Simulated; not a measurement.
# InAgTe2 (I-42d): band gap by G0W0 on PBE, part 2 of 2

Aim: the quasiparticle gap of InAgTe2 (I-42d), starting from PBE.

PBE, then G0W0 on it, plane waves, PAW. Known limits of the many-body steps: finite bands, screening cutoff and k mesh; no spin-orbit coupling in G0W0; d shells not analysed; large ε∞ on the G0W0 mesh.

So far. Step 2 (The PBE band structure): Over mesh and path the gap is 0.419 eV, direct, at k = Γ.

In doubt: one-shot GW on d or f shells is unsure (step 3), so the values of those runs are not to be relied on; the program warns that the response may not be converged on this k-mesh (in some of the runs), which bears on dielectric and field responses; masses and optical values from hybrid runs of this build are listed as unsure (in some of the runs), which bears on the screening that GW takes from such a start.

## 3. The quasiparticle correction

G0W0 replaces the xc potential by a self-energy built once from the orbitals of the start. Levels are corrected in the window of bands that the input names, at points of the mesh.

This step: G0W0 on PBE, plane waves, PAW; PAW set soft_1.

The input, input.yaml:

```yaml
crystal:
  lattice:
    - [-3.2336, 3.2336, 6.31655]
    - [3.2336, -3.2336, 6.31655]
    - [3.2336, 3.2336, -6.31655]
  atoms:
    - { symbol: In, position: [0.5, 0.5, 0.0] }
    - { symbol: In, position: [0.25, 0.75, 0.5] }
    - { symbol: Ag, position: [0.0, 0.0, 0.0] }
    - { symbol: Ag, position: [0.75, 0.25, 0.5] }
    - { symbol: Te, position: [0.375, 0.3868, 0.5118] }
    - { symbol: Te, position: [0.6132, 0.125, 0.9882] }
    - { symbol: Te, position: [0.875, 0.8632, 0.4882] }
    - { symbol: Te, position: [0.1368, 0.625, 0.0118] }
kpoints:
  mp_grid: { grid: [4, 4, 4] }
hamiltonian:
  xc: pbe
  pseudopotentials: { kind: paw, paw: { folder: soft_1 } }
scf:
  occupations: { method: fixed }
gw:
  n_empty_bands: 993
  ecut_chi: 140.0
  qp_bands: [v2, c2]
  qp_kpoints: band_edges
  screening: { model: contour_deformation }
```

Launch:

```bash
$ dft run input.yaml --threads 3 --pin off --max-ram 92160MiB --backend cuda --events-out ev --progress --plain --runs-dir out --devices 1 --max-vram 13GiB
```

Numbers of over 12 decimals in the logs are rounded to 6 here.

Output:

```text
GPUs: using 1 of 1 available (devices: 1).
[...]
GPU FFT provider: cuFFT
GPU libraries: cuBLAS 13.8.2, cuFFT 12.4.0, cuSOLVER 12.3.4
Crystal: 8 atoms, lattice volume = 264.188 Å³
Basis set: ecut = 420 eV, 5149 PW (Γ)
Bands: 77, of which v1, the nominal top of the filled ones, is band 64 counted from 1 (63 counted from 0)
Symmetry: 8 space group operations
[...]
k-points: 13 of 64 (time reversal used)
[...]
GPU buffer pool allocated for 157464 grid points (all kernels)
[...]
SCF iter   1: F=—  HF=-54299.366569 eV  |F-HF|=—  |Δ(HF+E_count)|=         —  Δρ=2.18e-2  dr2=1.16e0  ethr=3.10e-3  ⟨swp⟩=4.9  Hψ=3198  notcnv=0  defer=143
[...]
SCF iter   9: F=-54299.237822 eV  HF=-54299.237822 eV  |F-HF|=4.35e-8  |Δ(HF+E_count)|=   2.57e-7  Δρ=2.64e-6  dr2=2.34e-8  ethr=7.81e-11  ⟨swp⟩=14.7  Hψ=5216  notcnv=0
SCF 1 converged in 9 iterations: F = -54299.237822 eV  dr2 = 2.34e-8
[...]
NSCF: frozen V_eff on 13 k-points
the band table was solved once the SCF had ended and its energy, with any forces and stress, was formed, with the checks that follow a solve (4255 applications of the Hamiltonian). They found nothing against the state; the energy, forces and stress were not computed again (output.eigenvalues in the input reference)
[...]
G₀W₀ screening: q 1/13
[... further progress lines ...]
[...]
SCF converged after 9 iterations
Free energy (F): -54299.237822 eV
[...]
Internal energy: -54299.237822 eV  (E = F + TS)
E sigma→0 (E₀):  -54299.237822 eV
Fermi energy:    7.648886 eV
[...]
--- Band table (eV; the first three rows and the last of 13) ---
  k-point 0: bands = [... 60 lower, 5.8432, 7.5499, 7.5499, 7.6489, 8.0668, 9.8333, 9.9594, 11.2617, ... 9 higher]
  k-point 1: bands = [... 60 lower, 6.2275, 6.3884, 6.9443, 7.3858, 9.2979, 9.9327, 10.6340, 10.8712, ... 9 higher]
  k-point 2: bands = [... 60 lower, 6.7944, 6.7944, 7.1311, 7.1311, 8.9331, 8.9331, 10.6067, 10.6067, ... 9 higher]
  k-point 12: bands = [... 60 lower, 6.3588, 6.3588, 6.7253, 6.7253, 9.5827, 9.5827, 9.8811, 9.8811, ... 9 higher]
--- G₀W₀: contour deformation, 8 samples at zero and on the imaginary axis and 2 off it, 64 q-points, 993 empty bands' worth ---
  eigenvalues of the whole cell's RPA ε∞ on this k-mesh (on a slab, of 1 + 4πα/V) = 19.9413, 19.9413, 29.1160; static W/v taken at q = 0 is 0.044444
  bands read: the sum over 1057 bands ends inside a degenerate multiplet in 5 slots, whose members it reads at an even weight; the widest, k=2: bands 1057 to 1058 (counted from 1) at 1/2 each
  gw.qp_kpoints: band_edges: 9 of 13 stored k-points solved, in 1 pass; an edge of the gap read off the rows below is read off those points alone
    valence top: of the k-points left out ik 10 came nearest to being solved in a further pass, in band 64 (counted from 1, as in the quasiparticle table): it holds the edge there only if its correction is more favourable than any solved in that band by at least 0.511 eV; those differ by 0.071 eV
    conduction bottom: of the k-points left out ik 7 came nearest to being solved in a further pass, in band 66 (counted from 1, as in the quasiparticle table): it holds the edge there only if its correction is more favourable than any solved in that band by at least 1.122 eV; those differ by 0.179 eV
  `?` marks the rows in doubt; gw_qp.tsv's column doubts and the gw_qp event give each row's grounds
    ik  band        ε_KS         Σx   Σc(E_QP)       V_xc       Z   E_QP_lin       E_QP  E_QP is
     0    63      7.5499   -19.6074     1.5764   -17.5485  0.7226     7.0301     7.0673  root
     0    64      7.6489   -19.7787     1.6281   -17.6680  0.7220     7.1290     7.1663  root
     0    65      8.0668   -10.3137    -3.4881   -13.8143  0.7464     8.0792     8.0792  root
     0    66      9.8333    -6.7706    -3.5196   -10.1577  0.7489     9.7021     9.7007  root
     1    63      6.9443   -19.2418     2.0717   -16.6439  0.7112     6.3686     6.4181  root ?
     1    64      7.3858   -19.4457     1.7115   -17.2324  0.7202     6.8422     6.8841  root
     1    65      9.2979   -10.9087    -3.5518   -14.4996  0.7327     9.3371     9.3370  root
     1    66      9.9327    -9.3457    -3.7578   -13.1291  0.7337     9.9583     9.9583  root
     2    63      7.1311   -19.4080     2.0047   -16.8724  0.7149     6.5499     6.6001  root ?
     2    64      7.1311   -19.4080     2.0047   -16.8724  0.7149     6.5499     6.6001  root ?
     2    65      8.9331    -9.6910    -3.6000   -13.3137  0.7412     8.9558     8.9558  root
     2    66      8.9331    -9.6910    -3.6000   -13.3137  0.7412     8.9558     8.9558  root
     3    63      7.0731   -18.8872     1.7422   -16.6352  0.7175     6.5187     6.5632  root
     3    64      7.4152   -19.4560     1.7390   -17.2179  0.7194     6.8748     6.9162  root
     3    65      9.2160   -11.3002    -3.4259   -14.7464  0.7337     9.2364     9.2363  root
     3    66     10.1727    -9.6217    -3.8435   -13.5121  0.7290    10.2197    10.2196  root
     6    63      7.1816   -19.3970     1.8508   -17.0312  0.7174     6.6209     6.6666  root ?
     6    64      7.2430   -19.3664     1.8416   -17.0118  0.7174     6.6850     6.7300  root ?
     6    65      9.0478    -9.9192    -3.6045   -13.5506  0.7390     9.0748     9.0747  root
     6    66      9.8057    -9.7051    -3.7167   -13.4506  0.7332     9.8346     9.8345  root
     8    63      7.1568   -19.0057     1.7364   -16.7614  0.7183     6.6051     6.6489  root
     8    64      7.1568   -19.0057     1.7364   -16.7614  0.7183     6.6051     6.6489  root
     8    65      9.2812   -12.0677    -3.2725   -15.3526  0.7320     9.2936     9.2936  root
     8    66      9.8372    -8.6753    -3.6392   -12.2951  0.7383     9.8179     9.8178  root
     9    63      6.5509   -18.7695     2.1539   -16.0700  0.7068     5.9496     6.0053  root ?
     9    64      7.2309   -19.3269     1.8110   -17.0045  0.7178     6.6748     6.7195  root
     9    65      9.5398   -10.7372    -3.6359   -14.4255  0.7308     9.5923     9.5921  root
     9    66      9.8129    -9.5736    -3.7162   -13.3125  0.7330     9.8357     9.8356  root
    11    63      6.7498   -18.8546     2.0557   -16.2606  0.7102     6.1586     6.2116  root ?
    11    64      6.7498   -18.8546     2.0557   -16.2606  0.7102     6.1586     6.2116  root ?
    11    65      9.5496   -10.3537    -3.6766   -14.0753  0.7326     9.5948     9.5946  root
    11    66      9.5496   -10.3537    -3.6766   -14.0753  0.7326     9.5948     9.5946  root
    12    63      6.7253   -18.9148     2.1777   -16.1838  0.7090     6.1144     6.1720  root ?
    12    64      6.7253   -18.9148     2.1777   -16.1838  0.7090     6.1144     6.1720  root ?
    12    65      9.5827   -10.2355    -3.5568   -13.8127  0.7338     9.6032     9.6031  root
    12    66      9.5827   -10.2355    -3.5568   -13.8127  0.7338     9.6032     9.6031  root
```

It took 3.1 min on 1 × NVIDIA H100 80GB HBM3 (shared by 6 runs) with 3 threads of AMD EPYC 7R13 (Zen 3), shared host; peak memory 4.9 GiB.

This step gave:

```
bands summed                                    : 1057
RPA ε∞ on this mesh (eigenvalues)               : 19.94, 19.94, 29.12
plane waves in the screening matrix             : 1009
q-points in the mesh                            : 64
G0W0 gap over the corrected points              : 0.9129 eV
k of the valence top                            : 0, 0, 0
k of the conduction bottom                      : 0, 0, 0
starting gap on the mesh                        : 0.4179 eV
Z at the valence top                            : 0.7220
Z at the conduction bottom                      : 0.7464
least direct G0W0 gap over the corrected points : 0.9129 eV
```

Over 9 of 13 irreducible mesh points the G0W0 gap is 0.913 eV, direct, at k = Γ. The PBE gap of this run on the mesh is 0.418 eV. The two states that bound the G0W0 gap lie that far apart at the start, so the correction of the gap is 0.913 − 0.418 = +0.495 eV. The start of this run differs from the step before in mesh (6×6×6 and 4×4×4). The program marks 10 of the 36 corrected levels as in doubt (Σc rises), neither edge state among them.

Labels follow the order of the start: v1 is the top filled band, c1 the lowest empty one; levels that stay degenerate share a row, the window can cut a multiplet, doubted levels are not marked in this list, bands outside the window were not corrected, and the list may be a part of the corrected levels. Levels before and after the correction, in eV, zero at the valence-band top of each column:

```tsv
	conduction bottom	valence top
Kohn-Sham	0.42	0.00
G0W0	0.91	0.00
```

```tsv
	level	occupation	energy (eV)
Kohn-Sham	Γ v2	2	-0.099
Kohn-Sham	Γ v1	2	0.000
Kohn-Sham	Γ c1	0	0.418
Kohn-Sham	Γ c2	0	2.184
G0W0	Γ v2	2	-0.099
G0W0	Γ v1	2	0.000
G0W0	Γ c1	0	0.913
G0W0	Γ c2	0	2.534
```

The parts of the quasiparticle energy for the two states that bound the G0W0 gap, in eV on the run's own scale (QP = start + Σx + Σc − Vxc, with Σc at the quasiparticle energy):

```tsv
edge	k	band	start	Σx	Σc	Vxc	Z	QP
valence top	Γ	64	7.649	−19.779	1.628	−17.668	0.722	7.166
conduction bottom	Γ	65	8.067	−10.314	−3.488	−13.814	0.746	8.079
```

## 4. Spin-orbit coupling

This run has two-component orbitals with spin-orbit coupling.

This step: DFT, PBE with spin-orbit coupling, plane waves, PAW; PAW set soft_1.

input.yaml: that of step 3 with these lines changed.

```diff
@@ -15,13 +15,24 @@
 kpoints:
-  mp_grid: { grid: [4, 4, 4] }
+  mp_grid: { grid: [6, 6, 6] }
+  band_path:
+    path:
+      - [0.0, 0.0, 0.0]
+      - [0.0, 0.0, 0.5]
+      - [0.25, 0.25, 0.25]
+      - [0.0, 0.5, 0.0]
+      - [0.5, 0.5, -0.5]
+      - [0.31551681, 0.68448319, -0.31551681]
+      - [-0.31551681, 0.31551681, 0.31551681]
+      - [-0.13103361, 0.13103361, 0.5]
+    npoints: 1
 hamiltonian:
   xc: pbe
-  pseudopotentials: { kind: paw, paw: { folder: soft_1 } }
+  pseudopotentials: { kind: paw_fr, paw: { folder: soft_1 } }
 scf:
-  occupations: { method: fixed }
-gw:
-  n_empty_bands: 993
-  ecut_chi: 140.0
-  qp_bands: [v2, c2]
-  qp_kpoints: band_edges
-  screening: { model: contour_deformation }
+  occupations: { method: fermi_dirac, width: 0.02 }
+  n_extra_bands: 12
+magnetization:
+  noncollinear: true
+  spin_orbit: true
+output:
+  eigenvalues: true
```

Output:

```text
[...]
GPUs: using 1 of 1 available (devices: 1).
[...]
non-collinear run that drives no moment, with spin-orbit: no starting moment large enough to seed its density (crystal.atoms[].spin), no starting occupations that ask for one, no magnetisation constraint and no magnetic field, so the semilocal B_xc is pinned to zero
[...]
GPU FFT provider: cuFFT
GPU libraries: cuBLAS 13.8.2, cuFFT 12.4.0, cuSOLVER 12.3.4
Crystal: 8 atoms, lattice volume = 264.188 Å³
Basis set: ecut = 420 eV, 5149 PW (Γ)
Bands: 140, of which v1, the nominal top of the filled ones, is band 128 counted from 1 (127 counted from 0)
Symmetry: 8 space group operations + 8 with time reversal
[...]
k-points: 30 of 216 (time reversal used)
Projection manifold: j_resolved (fully-relativistic pseudo-atomic orbitals)
[...]
GPU buffer pool allocated for 157464 grid points (all kernels)
[...]
SCF iter   1: F=—  HF=-54318.759141 eV  |F-HF|=—  |Δ(HF+E_count)|=         —  Δρ=2.19e-2  dr2=1.18e0  dr2_m=0.00e0 (ungated)  ethr=3.10e-3  |M|=0.00e0 ∫|m|=0.00e0 μB  |m|>n=0.0e0 m-floor=0.0e0 τ_xc=0.0e0  β_m=0.30  ⟨swp⟩=7.9  Hψ=21972  notcnv=0  defer=1
[...]
spin=Noncollinear: Resta preconditioning applied to the charge; magnetization (m_x, m_y, m_z) channels mix plain (no charge-response kernel on spin).
SCF iter   2: F=—  HF=-54318.656659 eV  |F-HF|=—  |Δ(HF+E_count)|=   1.02e-1  Δρ=1.51e-2  dr2=5.23e-1  dr2_m=0.00e0 (ungated)  ethr=9.25e-4  |M|=0.00e0 ∫|m|=0.00e0 μB  |m|>n=0.0e0 m-floor=0.0e0 τ_xc=0.0e0  β_m=0.59  ⟨swp⟩=2.0  Hψ=5286  notcnv=0  defer=160
[...]
SCF iter   9: F=-54318.626542 eV  HF=-54318.626542 eV  |F-HF|=9.61e-8  |Δ(HF+E_count)|=   4.78e-7  Δρ=2.99e-6  dr2=3.23e-8  dr2_m=0.00e0 (ungated)  ethr=7.81e-11  |M|=0.00e0 ∫|m|=0.00e0 μB  |m|>n=0.0e0 m-floor=0.0e0 τ_xc=0.0e0  ⟨swp⟩=10.1  Hψ=18516  notcnv=0
SCF 1 converged in 9 iterations: F = -54318.626542 eV  dr2 = 3.23e-8
[...]
SCF converged after 9 iterations
Magnetization: |M| = 0.0000 μB,  M = (+0.0000, +0.0000, +0.0000) μB
Absolute magnetization: 0.0000 μB (∫|m|)
  site 0: m = (+0.0000, +0.0000, +0.0000) μB, |m| = 0.0000 μB  (R = 1.13 Å)
  site 1: m = (+0.0000, +0.0000, +0.0000) μB, |m| = 0.0000 μB  (R = 1.13 Å)
  site 2: m = (+0.0000, +0.0000, +0.0000) μB, |m| = 0.0000 μB  (R = 1.16 Å)
  site 3: m = (+0.0000, +0.0000, +0.0000) μB, |m| = 0.0000 μB  (R = 1.16 Å)
  site 4: m = (+0.0000, +0.0000, +0.0000) μB, |m| = 0.0000 μB  (R = 1.13 Å)
  site 5: m = (+0.0000, +0.0000, +0.0000) μB, |m| = 0.0000 μB  (R = 1.13 Å)
  site 6: m = (+0.0000, +0.0000, +0.0000) μB, |m| = 0.0000 μB  (R = 1.13 Å)
  site 7: m = (+0.0000, +0.0000, +0.0000) μB, |m| = 0.0000 μB  (R = 1.13 Å)
Free energy (F): -54318.626542 eV
[...]
Internal energy: -54318.626533 eV  (E = F + TS)
E sigma→0 (E₀):  -54318.626537 eV
Entropy (-TS):   -0.000009 eV (-0.001 meV/atom)
Fermi energy:    7.959783 eV
[...]
--- Band table (eV; the first three rows and the last of 30) ---
  k-point 0: bands = [... 124 lower, 7.7845, 7.7845, 7.8474, 7.8474, 8.0713, 8.0713, 9.8318, 9.8318, ... 8 higher]
  k-point 1: bands = [... 124 lower, 7.0834, 7.2503, 7.5919, 7.5943, 8.9797, 9.0630, 9.9390, 9.9655, ... 8 higher]
  k-point 2: bands = [... 124 lower, 6.8771, 6.9054, 7.2853, 7.2915, 9.2699, 9.4222, 9.6129, 9.6808, ... 8 higher]
  k-point 29: bands = [... 124 lower, 6.7699, 6.7699, 6.7699, 6.7699, 9.5873, 9.5873, 9.5873, 9.5873, ... 8 higher]
```

It took 18 s on 1 × NVIDIA H100 80GB HBM3 (shared by 6 runs) with 3 threads; peak memory 1.2 GiB.

This step gave:

* gap: 0.2239 eV
* valence top at: Γ
* conduction bottom at: Γ
* least direct gap: 0.2239 eV

Over mesh and listed points the gap is 0.224 eV, direct, at k = Γ. PBE+SOC against PBE: 0.224 − 0.419 = −0.195 eV, with the same mesh, set of files (read in its fully relativistic form for the spin-orbit run) and cutoff, and both edges at the same k points. The spin-orbit run sees mesh and listed points alone, so its gap is an upper bound: the coupling can move an edge off these points, the more so as this crystal has no centre of inversion, and the change over the zone, its sign included where it is small, is not known.

## 5. The runs together

Each gap is the least one over the points named; times are wall times on shared hosts, not benchmarks. A G0W0 time includes the run's own self-consistent start. Runs with listed points see these and the mesh alone, so an edge that moves elsewhere is missed. Rows marked * are further runs, not shown as steps, whose inputs differ from the G0W0 step on the same start in the columns given; solver thresholds can differ too. Rows marked ? have an edge level that the program doubts.

```tsv
level	mesh	files, cutoff	bands summed, screening	points	gap (eV)	valence top	conduction bottom	least direct gap (eV)	time
PBE	6×6×6	soft_1 PAW, 420 eV	-	mesh and path	0.419	Γ	Γ	0.419	15 s
PBE+SOC	6×6×6	soft_1 PAW, 420 eV	-	mesh and listed points	0.224	Γ	Γ	0.224	18 s
G0W0@PBE*?	4×4×4	soft_1 PAW, 420 eV	227, 42 eV	9 of 13 irreducible mesh points	0.960	Γ	Γ	0.960	43 s
G0W0@PBE*	4×4×4	soft_1 PAW, 420 eV	525, 84 eV	9 of 13 irreducible mesh points	0.949	Γ	Γ	0.949	72 s
G0W0@PBE	4×4×4	soft_1 PAW, 420 eV	1057, 140 eV	9 of 13 irreducible mesh points	0.913	Γ	Γ	0.913	3.1 min
G0W0@PBE*	2×2×2	soft_1 PAW, 420 eV	525, 84 eV	all 4 irreducible mesh points	0.854	Γ	Γ	0.854	13 s
G0W0@PBE*	4×4×4	soft_1 PAW, 420 eV	525, 84 eV, plasmon pole	9 of 13 irreducible mesh points	1.019	Γ	Γ	1.019	74 s
```

## 6. Summary of results

| Quantity | Value |
| --- | --- |
| PBE gap over mesh and path | 0.419 eV, direct, at k = Γ |
| G0W0@PBE gap over 9 of 13 irreducible mesh points | 0.913 eV, direct, at k = Γ |
| PBE+SOC gap over mesh and listed points | 0.224 eV |
| GW settings | 4×4×4 mesh, 993 empty bands, screening to 140 eV, PAW set soft_1 files |
| known limits | finite bands, screening cutoff and k mesh; no spin-orbit coupling in G0W0; d shells not analysed; large ε∞ on the G0W0 mesh |

**Reading.** Over 9 of 13 irreducible mesh points the G0W0 gap is 0.913 eV, direct, at k = Γ. The PBE gap of this run on the mesh is 0.418 eV. The two states that bound the G0W0 gap lie that far apart at the start, so the correction of the gap is 0.913 − 0.418 = +0.495 eV. The valence state moves by 7.166 − 7.649 = −0.483 eV and the conduction state by 8.079 − 8.067 = +0.012 eV, on the run's own scale; how far single levels stand from their limit in bands is not shown. Both edges that PBE shows over mesh and path lie at k points where levels were corrected. Levels at other points were not corrected, so a lower G0W0 gap elsewhere in the zone is not ruled out. From 227 bands and 42 eV to 1057 bands and 140 eV the gap moves by 0.913 − 0.960 = −0.047 eV (rung by rung 0.960, 0.949, 0.913 eV); bands and screening cutoff rise together, so their parts are not told apart. An edge row is in doubt in the run with 227 bands, so no limit is drawn and it is not known. With the 2×2×2 mesh in place of the 4×4×4 mesh and all else as in the G0W0@PBE row with 525 bands, the gap differs by 0.854 − 0.949 = −0.095 eV, and that of the start by 0.407 − 0.418 = −0.011 eV. With the plasmon pole model in place of the contour deformation model and all else as in the G0W0@PBE row with 525 bands, the gap differs by 1.019 − 0.949 = +0.070 eV. G0W0 on other starts in this series, not shown as steps and not all at these settings: 1.460 eV on HSE06 (4×4×4, soft_1 PAW, 525 bands, 84 eV) and 1.642 eV on PBE0 (4×4×4, soft_1 PAW, 525 bands, 84 eV). PBE+SOC against PBE: 0.224 − 0.419 = −0.195 eV, with the same mesh, set of files (read in its fully relativistic form for the spin-orbit run) and cutoff, and both edges at the same k points. The spin-orbit run sees mesh and listed points alone, so its gap is an upper bound: the coupling can move an edge off these points, the more so as this crystal has no centre of inversion, and the change over the zone, its sign included where it is small, is not known. What spin-orbit coupling does to the G0W0 levels was not computed, so no sum with the G0W0 gap is formed. For the G0W0 step: the program marks 10 of the 36 corrected levels as in doubt (Σc rises), neither edge state among them. The G0W0 runs are scalar-relativistic. One-shot GW is known to converge slowly in bands for compounds with shallow d shells. The cell holds Ag and In; the filling of the d shell and its place against the gap were not analysed here. The largest eigenvalue of the RPA ε∞ is large: 29 in G0W0@PBE (4×4×4, 1057 bands), 29 in G0W0@PBE (4×4×4, 227 bands), 29 in G0W0@PBE (4×4×4, 525 bands), 174 in G0W0@PBE (2×2×2, 525 bands) and 29 in G0W0@PBE (4×4×4, 525 bands). A perturbation-theory run of this series on PBE, not shown as a step (6×6×6 (response on 1200 points) mesh, soft_1 PAW), gives 10.4 and 10.5 (stated error 2.4), so a mesh with so large a value overstates the long-range screening, which bears on the G0W0 gap by an amount not known here. G0W0@PBE runs of this series with other atomic data on the same mesh, not shown as steps, give 0.950 eV (hard PAW, 710 eV, 533 bands, screening to 84 eV; the table's row with the same empty bands and screening cutoff has 0.949 eV); where bands and cutoffs differ too, the part of the files is not isolated.

[Paths, hosts, dates, memory and timing lines, banners, echoed tables and standing remarks are left out of the program output.]

[Logs are printed without paths, hosts, clocks, repeated set-up lines and the standing remarks that a program may print on its own settings, such as how far it seeks lower states.]

[Runs of the session that timed out or met a known fault of the program may be left out.]

[Cells called generated may have been cut or substituted from an entry of the Crystallography Open Database or the Materials Project.]

[Hosts, paths, dates, database ids (printed as entryN), source tags and the programs' standing remarks are cut or masked in the printed files.]

[Where an RPA ε∞ is given, it is that of the G0W0 mesh and is not shown converged in it. Names of k-points follow the symmetry that the program found, which can be lower than the space group named. Band edges on a path are those of the sampled points; other points can move an edge, and change direct to indirect where valleys lie close.]

[Hybrid gaps are those of their k-mesh and are not shown converged in it.]
